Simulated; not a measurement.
## Charge state 0 of Sr_Al in SrAl2S4 (Cccm)

One charge state (0) of a antisite in SrAl2S4 (Cccm), run in a cell of 56 host atoms with 1 Al taken out and 1 Sr put in.

Main program and level: unnamed code; plane-wave PAW DFT, PBEsol; relaxation and single points of a defect supercell.

### Step 1. Starting point

The cell holds 56 atoms: 9 Sr, 15 Al and 32 S. Its edges and angles: a = 14.695 Å, b = 11.978 Å, c = 11.937 Å, α = 75.8°, β = 52.2°, γ = 52.0°. It derives from SrAl2S4 (space group Cccm). Nearest the centre at fractional (0.619, 0.381, 0.620): Sr12 at 0.00 Å, S31 at 2.25 Å, S54 at 2.27 Å, S48 at 2.27 Å, S28 at 2.29 Å, Al14 at 2.95 Å, Al15 at 2.98 Å, S26 at 3.71 Å.

The host's dielectric constants go in as inputs: (5.15, 4.65, 4.64) for the electrons alone, (9.32, 8.46, 7.92) with the ions, from a response run on this crystal (DFPT, PBEsol) at that run's own cell.

The cell's shortest repeat is 11.8 Å.

The total moment is held at 1 μB.

### Step 2. Relaxation, PBEsol

Random displacements of about 0.05 Å break the site symmetry at the start, so that the relaxation can reach a distorted minimum if there is one. Forces are taken at one point at (¼, ¼, ¼). The electron count is odd, so at least one spin is unpaired; this run locks the moment at 1 μB.

Contents of q0_M1.relax/input.yaml:

```yaml
crystal:
  lattice:
    - [0.0, 10.36681709, 10.41477452]
    - [5.91708563, 0.0, 10.41477452]
    - [5.91708563, 10.36681709, 0.0]
  atoms:
    - { symbol: Sr, position: [0.375, 0.875, 0.125] }
    - { symbol: Sr, position: [0.375, 0.875, 0.625] }
    - { symbol: Sr, position: [0.875, 0.375, 0.125] }
    - { symbol: Sr, position: [0.875, 0.375, 0.625] }
    - { symbol: Sr, position: [0.125, 0.625, 0.375] }
    - { symbol: Sr, position: [0.125, 0.625, 0.875] }
    - { symbol: Sr, position: [0.625, 0.125, 0.375] }
    - { symbol: Sr, position: [0.625, 0.125, 0.875] }
    - { symbol: Al, position: [0.11860939, 0.88139061, 0.11981368] }
    - { symbol: Al, position: [0.11860939, 0.88139061, 0.61981368] }
    - { symbol: Al, position: [0.61860939, 0.38139061, 0.11981368] }
    - { symbol: Sr, position: [0.61860939, 0.38139061, 0.61981368] }
    - { symbol: Al, position: [0.38139061, 0.61860939, 0.38018632] }
    - { symbol: Al, position: [0.38139061, 0.61860939, 0.88018632] }
    - { symbol: Al, position: [0.88139061, 0.11860939, 0.38018632] }
    - { symbol: Al, position: [0.88139061, 0.11860939, 0.88018632] }
    - { symbol: Al, position: [0.36981368, 0.13018632, 0.36860939] }
    - { symbol: Al, position: [0.36981368, 0.13018632, 0.86860939] }
    - { symbol: Al, position: [0.86981368, 0.63018632, 0.36860939] }
    - { symbol: Al, position: [0.86981368, 0.63018632, 0.86860939] }
    - { symbol: Al, position: [0.13018632, 0.36981368, 0.13139061] }
    - { symbol: Al, position: [0.13018632, 0.36981368, 0.63139061] }
    - { symbol: Al, position: [0.63018632, 0.86981368, 0.13139061] }
    - { symbol: Al, position: [0.63018632, 0.86981368, 0.63139061] }
    - { symbol: S, position: [0.32363615, 0.67636385, 0.09106717] }
    - { symbol: S, position: [0.32363615, 0.67636385, 0.59106717] }
    - { symbol: S, position: [0.82363615, 0.17636385, 0.09106717] }
    - { symbol: S, position: [0.82363615, 0.17636385, 0.59106717] }
    - { symbol: S, position: [0.17636385, 0.82363615, 0.40893283] }
    - { symbol: S, position: [0.17636385, 0.82363615, 0.90893283] }
    - { symbol: S, position: [0.67636385, 0.32363615, 0.40893283] }
    - { symbol: S, position: [0.67636385, 0.32363615, 0.90893283] }
    - { symbol: S, position: [0.34106717, 0.15893283, 0.07363615] }
    - { symbol: S, position: [0.34106717, 0.15893283, 0.57363615] }
    - { symbol: S, position: [0.84106717, 0.65893283, 0.07363615] }
    - { symbol: S, position: [0.84106717, 0.65893283, 0.57363615] }
    - { symbol: S, position: [0.15893283, 0.34106717, 0.42636385] }
    - { symbol: S, position: [0.15893283, 0.34106717, 0.92636385] }
    - { symbol: S, position: [0.65893283, 0.84106717, 0.42636385] }
    - { symbol: S, position: [0.65893283, 0.84106717, 0.92636385] }
    - { symbol: S, position: [0.41743096, 0.91743096, 0.33256904] }
    - { symbol: S, position: [0.41743096, 0.91743096, 0.83256904] }
    - { symbol: S, position: [0.91743096, 0.41743096, 0.33256904] }
    - { symbol: S, position: [0.91743096, 0.41743096, 0.83256904] }
    - { symbol: S, position: [0.08256904, 0.08256904, 0.16743096] }
    - { symbol: S, position: [0.08256904, 0.08256904, 0.66743096] }
    - { symbol: S, position: [0.58256904, 0.58256904, 0.16743096] }
    - { symbol: S, position: [0.58256904, 0.58256904, 0.66743096] }
    - { symbol: S, position: [0.08256904, 0.58256904, 0.16743096] }
    - { symbol: S, position: [0.08256904, 0.58256904, 0.66743096] }
    - { symbol: S, position: [0.58256904, 0.08256904, 0.16743096] }
    - { symbol: S, position: [0.58256904, 0.08256904, 0.66743096] }
    - { symbol: S, position: [0.41743096, 0.41743096, 0.33256904] }
    - { symbol: S, position: [0.41743096, 0.41743096, 0.83256904] }
    - { symbol: S, position: [0.91743096, 0.91743096, 0.33256904] }
    - { symbol: S, position: [0.91743096, 0.91743096, 0.83256904] }
  host:
    repeats: [1, 1, 1]
    atoms:
      - { symbol: Sr, position: [0.375, 0.875, 0.125] }
      - { symbol: Sr, position: [0.375, 0.875, 0.625] }
      # ... 54 more atoms of the perfect host
basis:
  ecutwfc: 420
  xc_grid: 2
hamiltonian:
  xc: pbesol
kpoints:
  mp_grid: { grid: [1, 1, 1], shift: [0.25, 0.25, 0.25] }
magnetization:
  spin_polarized: true
  initial_magnetization: 1
  spin_locking: { lock_magnetization: hard }
scf:
  occupations: { method: fixed }
  max_iter: 60
output:
  forces: true
  charged_corrections:
    epsilon: [5.15, 4.65, 4.64]
    static_epsilon: [9.32, 8.46, 7.92]
    defect_position: [0.618609, 0.381391, 0.619814]
relax:
  f_tol: 0.02
  max_steps: 80
  random_displacement: { amplitude: 0.05, seed: 6392 }
checkpoint:
  write: "../q0_M1.relax.run"
  compress: false
  write_wavefunctions: true
  write_every: 100000
```

Command:

```bash
> dft run input.yaml --threads 4 --pin off --max-ram 7536MiB --backend cpu --events-out ev --progress --plain --runs-dir out
```

Numbers of over 12 decimals in the logs are rounded to 6 here.

The program printed:

```text
[... repeated set-up lines and file paths are left out, and long positions are rounded to six places ...]
Engine: dft, aarch64-unknown-linux-gnu
Pseudopotentials: kind: paw
Pseudopotential: Sr, paw, valence charge 10, recommended cutoff 420 eV (normal), Sr.paw
Pseudopotential: Al, paw, valence charge 3, recommended cutoff 420 eV (normal), Al.paw
Pseudopotential: S, paw, valence charge 6, recommended cutoff 420 eV (normal), S.paw
Functional definition: PBEsol
  exchange = pbesol_x
  correlation = pbesol_c
Crystal: 56 atoms, lattice volume = 1277.713 Å³
Basis set: ecut = 420 eV, 24919 PW (Γ), exchange–correlation on 200×162×160 points (8 copies of the dense FFT grid, shifted against one another)
Bands: 220, of which v1, the nominal top of the filled ones, is band 164 counted from 1 (163 counted from 0)
Symmetry: 1 space group operations
k-points: 1
Non-local potential: Sr, projectors of the file, l = 0: 3, l = 1: 2, l = 2: 2
Non-local potential: Al, projectors of the file, l = 0: 2, l = 1: 2, l = 2: 1
Non-local potential: S, projectors of the file, l = 0: 2, l = 1: 2, l = 2: 2
PAW form: soft (Blöchl's): semilocal exchange-correlation on the pseudo side does not see the compensation charge
PAW frozen core: Sr, regenerated for the run's functional, and the local potential with it (the file was generated under x = pbe(κ = 0.804, μ = 0.219515), c = pbe(β = 0.066725))
PAW frozen core: Al, regenerated for the run's functional, and the local potential with it (the file was generated under x = pbe(κ = 0.804, μ = 0.219515), c = pbe(β = 0.066725))
PAW frozen core: S, regenerated for the run's functional, and the local potential with it (the file was generated under x = pbe(κ = 0.804, μ = 0.219515), c = pbe(β = 0.066725))
PAW one-centre angular grid: Sr, 110 points (default); XC on 64 Gauss nodes
PAW one-centre angular grid: Al, 110 points (default); XC on 64 Gauss nodes
PAW one-centre angular grid: S, 110 points (default); XC on 64 Gauss nodes
Initial density: superposition of atomic densities (chi_scale 0.1, normalization cell, long waves kept (reshape's long-wave potential 0.20 eV rms))
Starting moments: Σ|m| = 1 μB on 56 of 56 sites
Initial wavefunctions: pseudopotential atomic-orbital guess
Functional: x = pbesol(κ = 0.804, μ = 0.123457), c = pbesol(β = 0.046)
SCF iter   1: F=—  HF=-67709.308285 eV  |F-HF|=—  |Δ(HF+E_count)|=         —  Δρ=2.07e-2 (↑2.05e-2 ↓2.07e-2)  dr2=5.99e1  dr2_m=1.60e-2  M=1.000 μB ∫|m|=1.012 μB  β_m=0.30  ethr=3.10e-3  ⟨swp⟩=10.0  Hψ=2116  notcnv=0  defer=108
preconditioner: auto → Resta (q_TF=auto, 2.174 Å⁻¹)  ε∞=4.0  [insulator: Δε(μ)=0.015 eV  Ē_g=9.532 eV  n_scr=192 (ndim 8)  ℏωp=16.6 eV  f_vac=0.000  ε∞_Penn≈4.0]
spin=Collinear: Resta preconditioning applied to the charge; magnetization (m = ρ↑ − ρ↓) channel mixes plain (no charge-response kernel on spin).
SCF iter   2: F=—  HF=-67698.617953 eV  |F-HF|=—  |Δ(HF+E_count)|=    1.07e1  Δρ=1.43e-2 (↑1.40e-2 ↓1.43e-2)  dr2=2.59e1  dr2_m=1.93e-2  M=1.000 μB ∫|m|=1.025 μB  β_m=0.58  ethr=3.10e-3  ⟨swp⟩=6.0  Hψ=812  notcnv=0  defer=104
SCF iter   3: F=—  HF=-67691.479783 eV  |F-HF|=—  |Δ(HF+E_count)|=    7.14e0  Δρ=8.42e-3 (↑3.79e-3 ↓8.42e-3)  dr2=3.55e0  dr2_m=1.44e-1  M=1.000 μB ∫|m|=1.207 μB  β_m=0.60  ethr=3.10e-3  ⟨swp⟩=5.0  Hψ=823  notcnv=0  defer=102
SCF iter   4: F=—  HF=-67691.028072 eV  |F-HF|=—  |Δ(HF+E_count)|=   4.52e-1  Δρ=6.48e-3 (↑2.25e-3 ↓6.48e-3)  dr2=1.85e0  dr2_m=1.01e-1  M=1.000 μB ∫|m|=1.146 μB  β_m=0.65  ethr=1.09e-3  ⟨swp⟩=3.0  Hψ=673  notcnv=0  defer=107
SCF iter   5: F=—  HF=-67691.019218 eV  |F-HF|=—  |Δ(HF+E_count)|=   8.85e-3  Δρ=5.29e-3 (↑1.55e-3 ↓5.29e-3)  dr2=1.29e0  dr2_m=6.60e-2  M=1.000 μB ∫|m|=1.109 μB  β_m=0.57  ethr=5.66e-4  ⟨swp⟩=3.5  Hψ=609  notcnv=0  defer=109
SCF iter   6: F=—  HF=-67690.900990 eV  |F-HF|=—  |Δ(HF+E_count)|=   1.18e-1  Δρ=2.73e-3 (↑6.31e-4 ↓2.73e-3)  dr2=2.81e-1  dr2_m=2.02e-2  M=1.000 μB ∫|m|=1.083 μB  β_m=0.66  ethr=3.94e-4  ⟨swp⟩=3.0  Hψ=477  notcnv=0  defer=109
SCF iter   7: F=—  HF=-67690.884538 eV  |F-HF|=—  |Δ(HF+E_count)|=   1.65e-2  Δρ=2.00e-3 (↑4.77e-4 ↓2.00e-3)  dr2=1.50e-1  dr2_m=1.12e-2  M=1.000 μB ∫|m|=1.078 μB  β_m=0.72  ethr=8.59e-5  ⟨swp⟩=3.0  Hψ=544  notcnv=0  defer=109
SCF iter   8: F=—  HF=-67690.895673 eV  |F-HF|=—  |Δ(HF+E_count)|=   1.11e-2  Δρ=2.22e-3 (↑2.84e-4 ↓2.22e-3)  dr2=1.79e-1  dr2_m=1.31e-2  M=1.000 μB ∫|m|=1.079 μB  β_m=0.59  ethr=4.59e-5  ⟨swp⟩=4.0  Hψ=579  notcnv=0  defer=109
SCF iter   9: F=—  HF=-67690.888201 eV  |F-HF|=—  |Δ(HF+E_count)|=   7.47e-3  Δρ=6.46e-4 (↑1.22e-4 ↓6.46e-4)  dr2=1.55e-2  dr2_m=1.09e-3  M=1.000 μB ∫|m|=1.078 μB  β_m=0.77  ethr=4.59e-5  ⟨swp⟩=2.0  Hψ=342  notcnv=0  defer=109
SCF iter  10: F=—  HF=-67690.889798 eV  |F-HF|=—  |Δ(HF+E_count)|=   1.60e-3  Δρ=3.57e-4 (↑5.52e-5 ↓3.57e-4)  dr2=4.71e-3  dr2_m=3.46e-4  M=1.000 μB ∫|m|=1.079 μB  β_m=0.89  ethr=4.73e-6  ⟨swp⟩=4.0  Hψ=538  notcnv=0  defer=109
SCF iter  11: F=—  HF=-67690.891380 eV  |F-HF|=—  |Δ(HF+E_count)|=   1.58e-3  Δρ=8.41e-5 (↑1.68e-5 ↓8.41e-5)  dr2=2.92e-4  dr2_m=2.00e-5  M=1.000 μB ∫|m|=1.079 μB  β_m=0.94  ethr=1.44e-6  ⟨swp⟩=2.0  Hψ=525  notcnv=0  defer=109
SCF iter  12: F=—  HF=-67690.891464 eV  |F-HF|=—  |Δ(HF+E_count)|=   8.38e-5  Δρ=3.87e-5 (↑9.24e-6 ↓3.87e-5)  dr2=6.25e-5  dr2_m=4.08e-6  M=1.000 μB ∫|m|=1.079 μB  β_m=0.87  ethr=8.92e-8  ⟨swp⟩=2.0  Hψ=569  notcnv=0  defer=109
SCF iter  13: F=—  HF=-67690.891469 eV  |F-HF|=—  |Δ(HF+E_count)|=   4.88e-6  Δρ=2.14e-5 (↑3.93e-6 ↓2.14e-5)  dr2=1.76e-5  dr2_m=1.17e-6  M=1.000 μB ∫|m|=1.079 μB  β_m=0.72  ethr=1.91e-8  ⟨swp⟩=2.0  Hψ=535  notcnv=0  defer=109
SCF iter  14: F=—  HF=-67690.891469 eV  |F-HF|=—  |Δ(HF+E_count)|=   3.55e-7  Δρ=5.01e-6 (↑1.65e-6 ↓5.01e-6)  dr2=9.61e-7  dr2_m=7.16e-8  M=1.000 μB ∫|m|=1.079 μB  β_m=0.76  ethr=3.06e-9  ⟨swp⟩=3.5  Hψ=1087  notcnv=0
SCF iter  15: F=-67690.891469 eV  HF=-67690.891470 eV  |F-HF|=1.75e-7  |Δ(HF+E_count)|=   2.33e-7  Δρ=2.96e-6 (↑8.47e-7 ↓2.96e-6)  dr2=3.48e-7  dr2_m=2.47e-8  M=1.000 μB ∫|m|=1.079 μB  ethr=2.94e-10  ⟨swp⟩=2.5  Hψ=735  notcnv=0
SCF 1 converged in 15 iterations: F = -67690.891469 eV  dr2 = 3.48e-7
  greatest PAW one-centre occupation: 0.989 electrons in one spin orbital (limit 2), on the Sr atom at site 11 (counted from 0), in its partial waves of l = 0
relax step   1: F+E_penalty+E_count = -67690.89146950 eV  Δ(F+E_penalty+E_count) = +0.000e0 eV  max|allowed force component| = 4.490e0 eV/Å  Δτ_max = 0.0000 Å  (15 SCF iters, dr2 threshold 1.00e-5 eV, accepted)
[... the SCF cycles and remarks between the steps are left out from here to the last step ...]
relax step   2: F+E_penalty+E_count = -67694.04836104 eV  Δ(F+E_penalty+E_count) = -3.157e0 eV  max|allowed force component| = 2.173e0 eV/Å  Δτ_max = 0.1944 Å  (9 SCF iters, dr2 threshold 1.00e-4 eV, accepted)
relax step   3: F+E_penalty+E_count = -67695.30328585 eV  Δ(F+E_penalty+E_count) = -1.255e0 eV  max|allowed force component| = 8.743e-1 eV/Å  Δτ_max = 0.1949 Å  (8 SCF iters, dr2 threshold 1.00e-4 eV, accepted)
relax step   4: F+E_penalty+E_count = -67695.75079586 eV  Δ(F+E_penalty+E_count) = -4.475e-1 eV  max|allowed force component| = 3.985e-1 eV/Å  Δτ_max = 0.1949 Å  (7 SCF iters, dr2 threshold 1.00e-4 eV, accepted)
relax step   5: F+E_penalty+E_count = -67695.89827870 eV  Δ(F+E_penalty+E_count) = -1.475e-1 eV  max|allowed force component| = 2.830e-1 eV/Å  Δτ_max = 0.2000 Å  (7 SCF iters, dr2 threshold 2.57e-5 eV, accepted)
relax step   6: F+E_penalty+E_count = -67695.99855607 eV  Δ(F+E_penalty+E_count) = -1.003e-1 eV  max|allowed force component| = 2.066e-1 eV/Å  Δτ_max = 0.1930 Å  (7 SCF iters, dr2 threshold 1.66e-5 eV, accepted)
relax step   7: F+E_penalty+E_count = -67696.00432228 eV  Δ(F+E_penalty+E_count) = -5.766e-3 eV  max|allowed force component| = 1.560e-1 eV/Å  Δτ_max = 0.0963 Å  (6 SCF iters, dr2 threshold 2.15e-5 eV, accepted)
relax step   8: F+E_penalty+E_count = -67696.02006454 eV  Δ(F+E_penalty+E_count) = -1.574e-2 eV  max|allowed force component| = 4.044e-2 eV/Å  Δτ_max = 0.0538 Å  (6 SCF iters, dr2 threshold 1.30e-5 eV, accepted)
relax step   9: F+E_penalty+E_count = -67696.02032200 eV  Δ(F+E_penalty+E_count) = -2.575e-4 eV  max|allowed force component| = 3.041e-2 eV/Å  Δτ_max = 0.0185 Å  (7 SCF iters, accepted)
SCF iter   1: F=—  HF=-67696.020318 eV  |F-HF|=—  |Δ(HF+E_count)|=         —  Δρ=1.91e-4 (↑1.65e-4 ↓1.91e-4)  dr2=1.44e-3  dr2_m=5.30e-5  M=1.000 μB ∫|m|=1.074 μB  β_m=0.30  ethr=5.32e-6  ⟨swp⟩=6.0  Hψ=954  notcnv=0  defer=109
SCF iter   2: F=—  HF=-67696.020234 eV  |F-HF|=—  |Δ(HF+E_count)|=   8.38e-5  Δρ=1.30e-4 (↑1.20e-4 ↓1.30e-4)  dr2=5.74e-4  dr2_m=2.60e-5  M=1.000 μB ∫|m|=1.074 μB  β_m=0.56  ethr=4.41e-7  ⟨swp⟩=1.5  Hψ=457  notcnv=0  defer=109
SCF iter   3: F=—  HF=-67696.020194 eV  |F-HF|=—  |Δ(HF+E_count)|=   4.00e-5  Δρ=5.23e-5 (↑3.61e-5 ↓5.23e-5)  dr2=1.28e-4  dr2_m=5.68e-6  M=1.000 μB ∫|m|=1.074 μB  β_m=0.55  ethr=1.76e-7  ⟨swp⟩=2.0  Hψ=638  notcnv=0  defer=106
SCF iter   4: F=—  HF=-67696.020157 eV  |F-HF|=—  |Δ(HF+E_count)|=   3.76e-5  Δρ=9.61e-6 (↑9.61e-6 ↓8.76e-6)  dr2=3.97e-6  dr2_m=1.83e-7  M=1.000 μB ∫|m|=1.074 μB  β_m=0.64  ethr=3.91e-8  ⟨swp⟩=2.0  Hψ=535  notcnv=0  defer=103
SCF iter   5: F=—  HF=-67696.021276 eV  |F-HF|=—  |Δ(HF+E_count)|=   1.12e-3  Δρ=2.84e-6 (↑2.84e-6 ↓2.44e-6)  dr2=3.39e-7  dr2_m=8.46e-9  M=1.000 μB ∫|m|=1.074 μB  β_m=0.75  ethr=1.21e-9  ⟨swp⟩=2.0  Hψ=646  notcnv=0  defer=103
iter 6 did not close the SCF: its close was put off for a magnetic moment that had not settled (scf_convergence_deferred on its scf_iter line)
SCF iter   6: F=-67696.021276 eV  HF=-67696.021276 eV  |F-HF|=1.58e-8  |Δ(HF+E_count)|=   1.30e-7  Δρ=7.05e-7 (↑6.67e-7 ↓7.05e-7)  dr2=3.32e-8  dr2_m=4.19e-10  M=1.000 μB ∫|m|=1.074 μB  β_m=0.83  ethr=3.06e-11  ⟨swp⟩=4.0  Hψ=1249  notcnv=0
SCF iter   7: F=-67696.021276 eV  HF=-67696.021276 eV  |F-HF|=2.44e-9  |Δ(HF+E_count)|=   2.19e-8  Δρ=1.96e-7 (↑1.96e-7 ↓1.90e-7)  dr2=3.70e-9  dr2_m=2.64e-11  M=1.000 μB ∫|m|=1.074 μB  ethr=1.01e-11  ⟨swp⟩=1.5  Hψ=1094  notcnv=0
SCF 10 converged in 7 iterations: F = -67696.021276 eV  dr2 = 3.70e-9
relax step  10: F+E_penalty+E_count = -67696.02127624 eV  Δ(F+E_penalty+E_count) = -9.542e-4 eV  max|allowed force component| = 7.494e-3 eV/Å  Δτ_max = 0.0143 Å  (7 SCF iters, accepted)
NSCF: frozen V_eff on 1 k-points
the band table was solved once a step of the walk had ended and its energy, with any forces and stress, was formed, with the checks that follow a solve (2440 applications of the Hamiltonian). They found nothing against the state; [...]
SCF converged after 7 iterations
Stability checked in part: among states of this total moment the steps that led to this state did not find it unstable. No probe was made; neither looks for a lower state of another moment (fixed_total_moment; see scf.lower_state_search)
Magnetization: 1.0000 μB (164.0000 up, 163.0000 down)
Absolute magnetization: 1.0723 μB (∫|ρ↑−ρ↓|, with the PAW one-centre terms)
Spin contamination: 0.0015 ħ² per cell (⟨S²⟩ above its minimum at these occupations)
Per-site moments (μB) at R_I (Å): [(0.0001025, 1.253279), (-5.233305359427947e-5, 1.245634), (0.000650589, 1.221879), [... 53 left out ...]
Free energy (F): -67696.021276 eV
Harris-Foulkes:  -67696.021276 eV  (|F-HF|=2.44e-9)
Internal energy: -67696.021276 eV  (E = F + TS)
E sigma→0 (E₀):  -67696.021276 eV
Fermi energy:    4.839795 (↑ 4.839795, ↓ 4.778394) eV
--- Per-component energies (eV) ---
  E_band       = -1039.461870
  E_kinetic    = 6015.297301
  E_local      = -10922.926424  (includes V_loc(G=0)·N_el)
  E_nonlocal   = 2897.470030
  E_hartree    = 3140.907043
  E_xc         = -5237.775027
  E_vxc        = -4720.641679  (∫ρ·V_xc dr)
  E_paw        = -49317.570974  (= ΣΔE_a)
  E_vpaw       = -590.474808  (= ΣTr[D̂ρ^β])
  E_aug_tail   = 0.000001  (compensation charges beyond the density's cutoff)
  E_ewald      = -14274.901815
  E_core_change = 3.478590  (= ΣΔE_core)
  E_smearing   = -0.000000  (= −TS)
  E_closure    = -0.000000  (closes the sum)
  Σ components = -67696.021276   (vs F -67696.021276, Δ=0.00e0)
--- Forces (eV/Å), atoms counted from 1 ---
  atom   1  Sr    -0.00022560     0.00054678     0.00070683
  atom   2  Sr     0.00033030    -0.00238631     0.00076630
  [... 1 atom left out ...]
  atom   4  Sr    -0.00004556     0.00271227     0.00245690
  [... 3 atoms left out ...]
  atom   8  Sr    -0.00000865     0.00187203    -0.00247013
  [... 3 atoms left out ...]
  atom  12  Sr    -0.00169008    -0.00099073    -0.00142684
  [... 1 atom left out ...]
  atom  14  Al     0.00246324    -0.00691415     0.00052595
  atom  15  Al     0.00065634    -0.00014454     0.00132795
  [... 10 atoms left out ...]
  atom  26  S      0.00028158    -0.00233785     0.00081766
  [... 1 atom left out ...]
  atom  28  S     -0.00073624    -0.00749468     0.00074004
  [... 2 atoms left out ...]
  atom  31  S      0.00642293     0.00230301     0.00045003
  [... 16 atoms left out ...]
  atom  48  S     -0.00465170    -0.00040239    -0.00126236
  [... 5 atoms left out ...]
  atom  54  S     -0.00080018    -0.00163033    -0.00044708
  [... 2 atoms left out ...]
  max |Σ_I F_I| component: 2.92e-5 eV/Å
--- Band table (eV) ---
  k-point 0 ↑: bands = ["-28.9472", "-28.8845", "-28.8631", "-28.8277", [... 212 left out ...] "10.8458", "10.9134", "10.9391", "10.9864"]
  k-point 0 ↓: bands = ["-28.9469", "-28.8845", "-28.8634", "-28.8276", [... 212 left out ...] "10.8568", "10.9262", "10.9470", "10.9972"]
--- Relaxed structure (10 steps of the walk, 10 accepted, 0 SCFs on fresh bases) ---
  F+E_penalty+E_count = -67696.02127624 eV   max|allowed force component| = 7.494e-3 eV/Å
  atoms:
    - { symbol: Sr, position: [0.378346, 0.873485, 0.123520] }
    - { symbol: Sr, position: [0.363444, 0.886507, 0.643550] }
    [... 1 atom left out ...]
    - { symbol: Sr, position: [0.869979, 0.375843, 0.626111] }
    [... 3 atoms left out ...]
    - { symbol: Sr, position: [0.622556, 0.135130, 0.865439] }
    [... 3 atoms left out ...]
    - { symbol: Sr, position: [0.596490, 0.434760, 0.575783] }
    [... 1 atom left out ...]
    - { symbol: Al, position: [0.379074, 0.616553, 0.895019] }
    - { symbol: Al, position: [0.896850, 0.099663, 0.379585] }
    [... 10 atoms left out ...]
    - { symbol: S, position: [0.329036, 0.674054, 0.589483] }
    [... 1 atom left out ...]
    - { symbol: S, position: [0.826575, 0.176246, 0.585901] }
    [... 2 atoms left out ...]
    - { symbol: S, position: [0.725353, 0.267528, 0.340394] }
    [... 16 atoms left out ...]
    - { symbol: S, position: [0.565667, 0.619573, 0.709216] }
    [... 5 atoms left out ...]
    - { symbol: S, position: [0.399296, 0.427952, 0.855899] }
    [... 2 atoms left out ...]
```

Run time: 3.7 min. Hardware: 4 threads of Arm Neoverse V2, shared host; peak memory 3.1 GiB; 15 min of CPU time.

The steps of the relaxation:

| step | energy less that of the first step (eV) | largest force component (eV/Å) |
| --- | --- | --- |
| 1 | 0.0000 | 4.4898 |
| 2 | -3.1569 | 2.1730 |
| 3 | -4.4118 | 0.8743 |
| 4 | -4.8593 | 0.3985 |
| 5 | -5.0068 | 0.2830 |
| 6 | -5.1071 | 0.2066 |
| 7 | -5.1129 | 0.1560 |
| 8 | -5.1286 | 0.0404 |
| 9 | -5.1289 | 0.0304 |
| 10 | -5.1298 | 0.0075 |

The atoms that moved most (Å, from the sites as typed, ahead of the random displacement, the mean shift of all atoms taken out):

| atom | dx | dy | dz | length |
| --- | --- | --- | --- | --- |
| S31 | -0.738 | -0.201 | -0.071 | 0.768 |
| Sr12 | 0.055 | -0.685 | 0.329 | 0.761 |
| S48 | 0.466 | 0.259 | 0.213 | 0.574 |
| Sr7 | -0.174 | -0.016 | -0.147 | 0.228 |
| S54 | 0.200 | 0.055 | -0.076 | 0.221 |
| Sr3 | -0.190 | -0.024 | 0.085 | 0.210 |
| Al15 | -0.116 | 0.155 | -0.033 | 0.197 |
| Sr2 | 0.177 | 0.074 | 0.003 | 0.192 |

The largest force component ends at 0.0075 eV/Å, within the tolerance of 0.02 eV/Å. The energy fell by 5.13 eV, counted from the randomly displaced start.

Neighbours of Sr12 at the end:

| atom | distance (Å) |
| --- | --- |
| S31 | 2.656 |
| S48 | 2.693 |
| S54 | 2.805 |
| S28 | 2.907 |
| S26 | 3.041 |
| Al14 | 3.169 |
| Al15 | 3.344 |
| S43 | 3.515 |

[end of part 1 of 2]

[Logs are printed without paths, hosts, clocks, repeated set-up lines and the standing remarks that a program may print on its own settings, such as how far it seeks lower states.]

[Hosts, paths, dates, database ids (printed as entryN), source tags and the programs' standing remarks are cut or masked in the printed files.]

[A defect's name tells the site on which it was built; relaxed atoms can leave that site.]

[For some hosts the program warned that the k-mesh of the response run may be too coarse for force constants and the static dielectric constant; such warnings are not shown here.]
